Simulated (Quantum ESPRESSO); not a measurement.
# AgI (Fm-3m): phonons by linear response, part 2 of 3

How does AgI (Fm-3m) vibrate, and is this structure a minimum?

Quantum ESPRESSO 7.5; DFT LDA, scalar-relativistic, plane waves, PseudoDojo norm-conserving pseudopotentials.

So far. Step 2 (A probe with smearing): A gap of 0.51 eV opens on this mesh, so the crystal is taken as an insulator; the start stands at -5.1 GPa. Step 4 (Self-consistent run for the response): The cell stands at -0.013 GPa, close enough for phonons. The relaxed cell has a = 5.905 Å (conventional setting).

**5. Phonons on a q mesh**

Linear response treats each wavevector in the unit cell, with no supercell; the 2×2×2 mesh fixes the range of the force constants to be had.

Input file ph.in:

```
phonons
&INPUTPH
  prefix = 'x'
  outdir = './tmp'
  fildyn = 'x.dyn'
  tr2_ph = 1.0d-18
  epsil  = .true.
  ldisp  = .true.
  nq1    = 2
  nq2    = 2
  nq3    = 2
/
```

On the command line:

```sh
$ OMP_NUM_THREADS=1 mpirun -n 4 ph.x -nk 4 -in ph.in > ph.out
```

Numbers of over 12 decimals in the logs are rounded to 6 here.

Output:

```text
[banners, grids, parts of the stress and lines that vanish by symmetry left out]
[banner, memory and clock lines left out]
Program PHONON v.7.5

     ./tmp/x.save/

     IMPORTANT: XC functional enforced from input :
     Exchange-correlation= PW
                           (   1   4   0   0   0   0   0)
     Any further DFT definition will be discarded
     Please, verify this is what you really want

     G-vector sticks info

     Reading collected, re-writing distributed wavefunctions in ./tmp/

     Dynamical matrices for ( 2, 2, 2)  uniform grid of q-points
     (   3 q-points):
       N         xq(1)         xq(2)         xq(3)
       1   0.000000000   0.000000000   0.000000000
       2   0.500000000  -0.500000000   0.500000000
       3   0.000000000  -1.000000000   0.000000000

     Number and degeneracy of irreps per q-point
       N         xq(1)         xq(2)         xq(3)   N irreps
       1   0.000000000   0.000000000   0.000000000       2
        3   3
       2   0.500000000  -0.500000000   0.500000000       4
        1   2   1   2
       3   0.000000000  -1.000000000   0.000000000       4
        1   1   2   2

     Calculation of q =    0.0000000   0.0000000   0.0000000

     phonons

     bravais-lattice index     =            2
     lattice parameter (alat)  =      11.1593  a.u.
     unit-cell volume          =     347.4168 (a.u.)^3
     number of atoms/cell      =            2
     number of atomic types    =            2
     kinetic-energy cut-off    =      86.0000  Ry
     charge density cut-off    =     344.0000  Ry
     convergence threshold     =      1.0E-18
     beta                      =       0.7000
     number of iterations used =            4
     Exchange-correlation= PW
                           (   1   4   0   0   0   0   0)

     celldm(1)=   11.15930  celldm(2)=    0.00000  celldm(3)=    0.00000
     celldm(4)=    0.00000  celldm(5)=    0.00000  celldm(6)=    0.00000

     crystal axes: (cart. coord. in units of alat)
               a(1) = ( -0.5000  0.0000  0.5000 )
               a(2) = (  0.0000  0.5000  0.5000 )
               a(3) = ( -0.5000  0.5000  0.0000 )

     reciprocal axes: (cart. coord. in units 2 pi/alat)
               b(1) = ( -1.0000 -1.0000  1.0000 )
               b(2) = (  1.0000  1.0000  1.0000 )
               b(3) = ( -1.0000  1.0000 -1.0000 )

     Atoms inside the unit cell:

     Cartesian axes

     site n.  atom      mass           positions (alat units)
        1  Ag    107.8682   tau(    1) = (    0.00000    0.00000    0.00000  )
        2  I     126.9045   tau(    2) = (   -0.50000    0.50000    0.50000  )

     Computing dynamical matrix for
                    q = (   0.0000000   0.0000000   0.0000000 )

     49 Sym.Ops. (with q -> -q+G )

     G cutoff = 1085.1070  (  37461 G-vectors)     FFT grid: ( 48, 48, 48)
     number of k points=    29

     PseudoPot. # 1 for Ag read from file:
     ./pseudo/Ag.upf
     Pseudo is Norm-conserving + core correction, Zval = 19.0

     PseudoPot. # 2 for I  read from file:
     ./pseudo/I.upf
     Pseudo is Norm-conserving + core correction, Zval =  7.0

     Mode symmetry, O_h (m-3m)  point group:

     Electric field:
     Dielectric constant
     Born effective charges in two ways

     Atomic displacements:
     There are    2 irreducible representations

     Representation     1      3 modes -  To be done

     Representation     2      3 modes -  To be done

     Alpha used in Ewald sum =   2.8000

     Electric Fields Calculation

      thresh= 1.000E-02 alpha_mix =  0.700 |ddv_scf|^2 =  5.893E-08

      [... iterations left out ...]
      thresh= 1.166E-10 alpha_mix =  0.700 |ddv_scf|^2 =  6.799E-20

     End of electric fields calculation

          Dielectric constant in cartesian axis

          (       8.910910367       0.000000000       0.000000000 )
          (       0.000000000       8.910910367      -0.000000000 )
          (      -0.000000000      -0.000000000       8.910910367 )

          Effective charges (d Force / dE) in cartesian axis without acoustic sum rule applied (asr)

           atom    1  Ag    Mean Z*:        1.67063
      Ex  (        1.67063       -0.00000       -0.00000 )
      Ey  (       -0.00000        1.67063        0.00000 )
      Ez  (       -0.00000        0.00000        1.67063 )
           atom    2  I     Mean Z*:       -1.70280
      Ex  (       -1.70280        0.00000        0.00000 )
      Ey  (        0.00000       -1.70280        0.00000 )
      Ez  (       -0.00000        0.00000       -1.70280 )

          Effective charges Sum: Mean:       -0.03217
             -0.03217       -0.00000       -0.00000
             -0.00000       -0.03217        0.00000
             -0.00000        0.00000       -0.03217

          Effective charges (d Force / dE) in cartesian axis with asr applied:
           atom    1  Ag    Mean Z*:        1.68672
      E*x (        1.68672       -0.00000       -0.00000 )
      E*y (       -0.00000        1.68672        0.00000 )
      E*z (       -0.00000        0.00000        1.68672 )
           atom    2  I     Mean Z*:       -1.68672
      E*x (       -1.68672        0.00000        0.00000 )
      E*y (        0.00000       -1.68672       -0.00000 )
      E*z (        0.00000       -0.00000       -1.68672 )

     Representation #   1 modes #   1   2   3

     Self-consistent Calculation

      thresh= 1.000E-02 alpha_mix =  0.700 |ddv_scf|^2 =  4.600E-08

      [... iterations left out ...]
      thresh= 1.196E-10 alpha_mix =  0.700 |ddv_scf|^2 =  1.108E-20

     End of self-consistent calculation

     Convergence has been achieved

     Representation #   2 modes #   4   5   6

     Self-consistent Calculation

      thresh= 1.000E-02 alpha_mix =  0.700 |ddv_scf|^2 =  4.896E-06

      [... iterations left out ...]
      thresh= 3.782E-10 alpha_mix =  0.700 |ddv_scf|^2 =  9.625E-19

     End of self-consistent calculation

     Convergence has been achieved

     Number of q in the star =    1
     List of q in the star:
          1   0.000000000   0.000000000   0.000000000

          Dielectric constant in cartesian axis

          (       8.910910367       0.000000000       0.000000000 )
          (       0.000000000       8.910910367      -0.000000000 )
          (      -0.000000000      -0.000000000       8.910910367 )

          Effective charges (d Force / dE) in cartesian axis without acoustic sum rule applied (asr)

           atom    1  Ag    Mean Z*:        1.67063
      Ex  (        1.67063       -0.00000       -0.00000 )
      Ey  (       -0.00000        1.67063        0.00000 )
      Ez  (       -0.00000        0.00000        1.67063 )
           atom    2  I     Mean Z*:       -1.70280
      Ex  (       -1.70280        0.00000        0.00000 )
      Ey  (        0.00000       -1.70280        0.00000 )
      Ez  (       -0.00000        0.00000       -1.70280 )

          Effective charges Sum: Mean:       -0.03217
             -0.03217       -0.00000       -0.00000
             -0.00000       -0.03217        0.00000
             -0.00000        0.00000       -0.03217

          Effective charges (d Force / dE) in cartesian axis with asr applied:
           atom    1  Ag    Mean Z*:        1.68672
      E*x (        1.68672       -0.00000       -0.00000 )
      E*y (       -0.00000        1.68672        0.00000 )
      E*z (       -0.00000        0.00000        1.68672 )
           atom    2  I     Mean Z*:       -1.68672
      E*x (       -1.68672        0.00000        0.00000 )
      E*y (        0.00000       -1.68672       -0.00000 )
      E*z (        0.00000       -0.00000       -1.68672 )

          Effective charges (d P / du) in cartesian axis

           atom      1Ag
      Px  (        1.67064       -0.00000       -0.00000 )
      Py  (       -0.00000        1.67064        0.00000 )
      Pz  (       -0.00000        0.00000        1.67064 )
           atom      2I
      Px  (       -1.70280       -0.00000       -0.00000 )
      Py  (       -0.00000       -1.70280       -0.00000 )
      Pz  (        0.00000        0.00000       -1.70280 )

     Diagonalizing the dynamical matrix

     q = (    0.000000000   0.000000000   0.000000000 )

 **************************************************************************
     freq (    1) =       0.041207 [THz] =       1.374526 [cm-1]
     freq (    2) =       0.041207 [THz] =       1.374526 [cm-1]
     freq (    3) =       0.041207 [THz] =       1.374526 [cm-1]
     freq (    4) =       2.255465 [THz] =      75.234209 [cm-1]
     freq (    5) =       2.255465 [THz] =      75.234209 [cm-1]
     freq (    6) =       2.255465 [THz] =      75.234209 [cm-1]
 **************************************************************************

     Mode symmetry, O_h (m-3m)  point group:

     freq (   1-   3) =          1.4  [cm-1]   --> T_1u G_15  G_4- I
     freq (   4-   6) =         75.2  [cm-1]   --> T_1u G_15  G_4- I

     Calculation of q =    0.5000000  -0.5000000   0.5000000
     [... set-up and bands at k+q left out ...]

     Mode symmetry, D_3d (-3m)  point group:

     Atomic displacements:
     There are    4 irreducible representations

     Representation     1      1 modes -  To be done

     Representation     2      2 modes -  To be done

     Representation     3      1 modes -  To be done

     Representation     4      2 modes -  To be done

     Message from routine init_vloc:
     Interpolation table for Vloc re-allocated

     Alpha used in Ewald sum =   2.8000

     Representation #   1 mode #   1

     Self-consistent Calculation

      thresh= 1.000E-02 alpha_mix =  0.700 |ddv_scf|^2 =  3.772E-05

      [... iterations left out ...]
      thresh= 4.914E-10 alpha_mix =  0.700 |ddv_scf|^2 =  1.311E-19

     End of self-consistent calculation

     Convergence has been achieved

     Representation #   2 modes #   2   3

     Self-consistent Calculation

[...]
[... iterations left out ...]
[...]
End of self-consistent calculation

     Convergence has been achieved

     Representation #   3 mode #   4

     Self-consistent Calculation

[...]
[... iterations left out ...]
[...]
End of self-consistent calculation

     Convergence has been achieved

     Representation #   4 modes #   5   6

     Self-consistent Calculation

[...]
[... iterations left out ...]
[...]
End of self-consistent calculation

     Convergence has been achieved

     Number of q in the star =    4
     List of q in the star:
          1   0.500000000  -0.500000000   0.500000000
          2   0.500000000   0.500000000  -0.500000000
          3  -0.500000000  -0.500000000  -0.500000000
          4   0.500000000  -0.500000000  -0.500000000

     Diagonalizing the dynamical matrix

     q = (    0.500000000  -0.500000000   0.500000000 )

 **************************************************************************
     freq (    1) =      -1.269676 [THz] =     -42.351824 [cm-1]
     freq (    2) =      -1.269676 [THz] =     -42.351824 [cm-1]
     freq (    3) =       2.048120 [THz] =      68.317942 [cm-1]
     freq (    4) =       2.048120 [THz] =      68.317942 [cm-1]
     freq (    5) =       2.838389 [THz] =      94.678474 [cm-1]
     freq (    6) =       3.489342 [THz] =     116.391929 [cm-1]
 **************************************************************************

     Mode symmetry, D_3d (-3m)  point group:

     freq (   1-   2) =        -42.4  [cm-1]   --> E_g  L_3
     freq (   3-   4) =         68.3  [cm-1]   --> E_u  L_3'
     freq (   5-   5) =         94.7  [cm-1]   --> A_2u L_2'
     freq (   6-   6) =        116.4  [cm-1]   --> A_1g L_1

     Calculation of q =    0.0000000  -1.0000000   0.0000000
     [... set-up and bands at k+q left out ...]

     Mode symmetry, D_4h(4/mmm) point group:

     Atomic displacements:
     There are    4 irreducible representations

     Representation     1      1 modes -  To be done

     Representation     2      1 modes -  To be done

     Representation     3      2 modes -  To be done

     Representation     4      2 modes -  To be done

     Alpha used in Ewald sum =   2.8000

     Representation #   1 mode #   1

     Self-consistent Calculation

[...]
[... iterations left out ...]
[...]
End of self-consistent calculation

     Convergence has been achieved

     Representation #   2 mode #   2

     Self-consistent Calculation

[...]
[... iterations left out ...]
[...]
End of self-consistent calculation

     Convergence has been achieved

     Representation #   3 modes #   3   4

     Self-consistent Calculation

      thresh= 1.000E-02 alpha_mix =  0.700 |ddv_scf|^2 =  3.963E-07

      [... iterations left out ...]
      thresh= 2.873E-10 alpha_mix =  0.700 |ddv_scf|^2 =  2.394E-19

     End of self-consistent calculation

     Convergence has been achieved

     Representation #   4 modes #   5   6

     Self-consistent Calculation

      thresh= 1.000E-02 alpha_mix =  0.700 |ddv_scf|^2 =  1.807E-05

      [... iterations left out ...]
      thresh= 1.035E-10 alpha_mix =  0.700 |ddv_scf|^2 =  4.532E-20

     End of self-consistent calculation

     Convergence has been achieved

     Number of q in the star =    3
     List of q in the star:
          1   0.000000000  -1.000000000   0.000000000
          2  -1.000000000   0.000000000   0.000000000
          3   0.000000000   0.000000000   1.000000000

     Diagonalizing the dynamical matrix

     q = (    0.000000000  -1.000000000   0.000000000 )

 **************************************************************************
     freq (    1) =       0.961607 [THz] =      32.075756 [cm-1]
     freq (    2) =       0.961607 [THz] =      32.075756 [cm-1]
     freq (    3) =       1.449154 [THz] =      48.338563 [cm-1]
     freq (    4) =       2.910435 [THz] =      97.081658 [cm-1]
     freq (    5) =       2.910435 [THz] =      97.081658 [cm-1]
     freq (    6) =       3.564545 [THz] =     118.900425 [cm-1]
 **************************************************************************

     Mode symmetry, D_4h(4/mmm) point group:

     freq (   1-   2) =         32.1  [cm-1]   --> E_u  X_5' M_5'
     freq (   3-   3) =         48.3  [cm-1]   --> A_2u X_4' M_4'
     freq (   4-   5) =         97.1  [cm-1]   --> E_u  X_5' M_5'
     freq (   6-   6) =        118.9  [cm-1]   --> A_2u X_4' M_4'
```

The job ended after 17 min (4 MPI ranks of Arm Neoverse V2, shared host; 67 min of CPU time).

This step gave:

| Item | Value |
| --- | --- |
| miss of the charge sum rule | 0.03217 e |
| largest acoustic frequency at the zone centre before the sum rule | 1.37 cm⁻¹ |
| highest optical zone-centre mode (no LO-TO term) | 75.23 cm⁻¹ |
| lowest optical zone-centre mode | 75.23 cm⁻¹ |
| mean high-frequency dielectric constant | 8.911 |
| largest Born charge in size (third of the trace) | 1.703 e |
| lowest mode on the q mesh (acoustic ones at the zone centre apart) | -42.35 cm⁻¹ |

Frequencies (cm⁻¹) at each irreducible wavevector; negative means imaginary. Frequencies by wavevector:

| q (fractions) | star | mode 1 | mode 2 | mode 3 | mode 4 | mode 5 | mode 6 |
| --- | --- | --- | --- | --- | --- | --- | --- |
| 0 0 0 | 1 | 1.37 | 1.37 | 1.37 | 75.23 | 75.23 | 75.23 |
| 0 0 -0.5 | 4 | -42.35 | -42.35 | 68.32 | 68.32 | 94.68 | 116.4 |
| 0 -0.5 -0.5 | 3 | 32.08 | 32.08 | 48.34 | 97.08 | 97.08 | 118.9 |

Born charge (rows field, columns displacement), before the sum rule (e), principal values of the symmetric part by kind of site:

| atom | atoms with these values | low | middle | high | mean |
| --- | --- | --- | --- | --- | --- |
| Ag1 | 1 | 1.67 | 1.67 | 1.67 | 1.67 |
| I2 | 1 | -1.70 | -1.70 | -1.70 | -1.70 |

In full for Ag1:

```
1.67 0.00 0.00
0.00 1.67 0.00
0.00 0.00 1.67
```

High-frequency dielectric tensor:

```
8.91 0.00 0.00
0.00 8.91 0.00
0.00 0.00 8.91
```

The acoustic modes at Γ come out as far as 1.4 cm⁻¹ from zero, where they should vanish, a small numerical error; the Born charges miss their sum rule by 0.032 e, which is fair.

**6. Force constants in real space**

The dynamical matrices of the mesh are Fourier-transformed to force constants in real space, after the long-range dipole part is taken out.

Input file q2r.in:

```
&INPUT
  fildyn = 'x.dyn'
  zasr   = 'simple'
  flfrc  = 'x.fc'
/
```

On the command line:

```sh
$ q2r.x < q2r.in > q2r.out
```

Output:

```text
[banners, grids, parts of the stress and lines that vanish by symmetry left out]
[banner, memory and clock lines left out]
Program Q2R v.7.5

  reading grid info from file x.dyn0

  reading force constants from file x.dyn1
 macroscopic fields = T
   8.91091   0.00000  -0.00000
   0.00000   8.91091  -0.00000
[...]
na=            1
[...]
na=            2
[...]
0.00000  -1.70280   0.00000
  -0.00000   0.00000  -1.70280
  alpha Ewald:    3.154381
  nqs=            1
 q=   0.00000000  0.00000000  0.00000000
  reading force constants from file x.dyn2
  alpha Ewald:    3.154381
  nqs=            4
 q=   0.50000000 -0.50000000  0.50000000
[...]
reading force constants from file x.dyn3
  alpha Ewald:    3.154381
  nqs=            3
[...]
q=  -1.00000000  0.00000000  0.00000000
 q=   0.00000000  0.00000000  1.00000000

      q-space grid ok, #points =    8

      fft-check success (sum of imaginary terms < 10^-12)
```

Run time: 0.45 s. Hardware: 1 thread.

**7. Dispersion**

From the force constants any wavevector is cheap; points of the mesh come back as solved, but for the sum rule and, in polar crystals, the LO-TO term at Γ; the rest is interpolation.

Input file matdyn.in:

```
&INPUT
  asr              = 'simple'
  flfrc            = 'x.fc'
  flfrq            = 'x.freq'
  flvec            = 'x.modes'
  q_in_band_form   = .true.
  q_in_cryst_coord = .true.
/
8
  0.0000000   0.0000000   0.0000000  12  ! GAMMA
  0.0000000   0.5000000   0.5000000  12  ! X
 -0.0000000   0.6250000   0.3750000   1  ! U
 -0.3750000   0.3750000  -0.0000000  12  ! K
  0.0000000   0.0000000   0.0000000  12  ! GAMMA
 -0.0000000   0.5000000  -0.0000000  12  ! L
 -0.2500000   0.5000000   0.2500000  12  ! W
  0.0000000   0.5000000   0.5000000   1  ! X
```

On the command line:

```sh
$ matdyn.x -in matdyn.in > matdyn.out
```

Output:

```text
[banner, memory and clock lines left out]
Program MATDYN v.7.5

 mass for atomic type   1 not given; uses mass from file x.fc
 mass for atomic type   2 not given; uses mass from file x.fc
```

Wall time 0.47 s (1 thread).

Numbers from this step:

```
lowest frequency on the path : -42.35 cm⁻¹
```

Matdyn.x, sum rule simple. The phonon branches at the labelled points (cm⁻¹):

| point | branch 1 | branch 2 | branch 3 | branch 4 | branch 5 | branch 6 |
| --- | --- | --- | --- | --- | --- | --- |
| Γ | 0 | 0 | 0 | 75 | 75 | 104 |
| halfway | 17 | 17 | 77 | 84 | 85 | 85 |
| X | 32 | 32 | 48 | 97 | 97 | 119 |
| halfway | 31 | 42 | 48 | 93 | 98 | 116 |
| U | 25 | 45 | 61 | 83 | 100 | 110 |
| jump to K | 25 | 45 | 61 | 83 | 100 | 110 |
| halfway | -25 | 14 | 62 | 76 | 86 | 102 |
| Γ | 0 | 0 | 0 | 75 | 75 | 104 |
| halfway | -22 | -22 | 67 | 69 | 69 | 111 |
| L | -42 | -42 | 68 | 68 | 95 | 116 |
| halfway | -7 | 31 | 70 | 72 | 92 | 112 |
| W | 41 | 41 | 68 | 74 | 105 | 105 |
| halfway | 34 | 47 | 47 | 90 | 99 | 114 |
| X | 32 | 32 | 48 | 97 | 97 | 119 |

The phonon branches as a text plot (rows in cm⁻¹):

```
    116 |          ******                    *********       ****
    109 |         *      ***             ****         **** **
    102 |***     *      *****************               ******
     95 |   **    ******     **                  **** **      ***
     89 |     * **      *      **              **    *       **
     82 |    ***         *   *** **           *             *
     75 |****  **         ***   *  *******   *        * ****
     69 |     *  *        ****   ***      ******************
     62 |         *           ****                          *
     55 |    *     *     *        *        *
     48 |           ******                *                  ****
     42 |   *          *  **       *                   ****** *
     35 |           ***     **           *              **  *****
     28 |  *     ***   ***    *     *                 **
     22 |       *         **   *        *            *
     15 | *   **                *    **
      8 |    *                   *
      1 |** *                        ***
     -5 |  *                *     ***   **            *
    -12 |                         *       *
    -19 |                    *   *         **
    -26 |                     ***            *      **
    -32 |                                     *
    -39 |                                      ******
         Γ           X  U|K            Γ         L        W     X
```

The path dips to 42i cm⁻¹.

(Part 2 of 3 ends here.)

[Host names and launcher messages were left out of these logs when they were recorded.]

[Logs are printed without paths, hosts, clocks, repeated set-up lines and the standing remarks that a program may print on its own settings, such as how far it seeks lower states.]

[Hosts, paths, dates, database ids (printed as entryN), source tags and the programs' standing remarks are cut or masked in the printed files.]
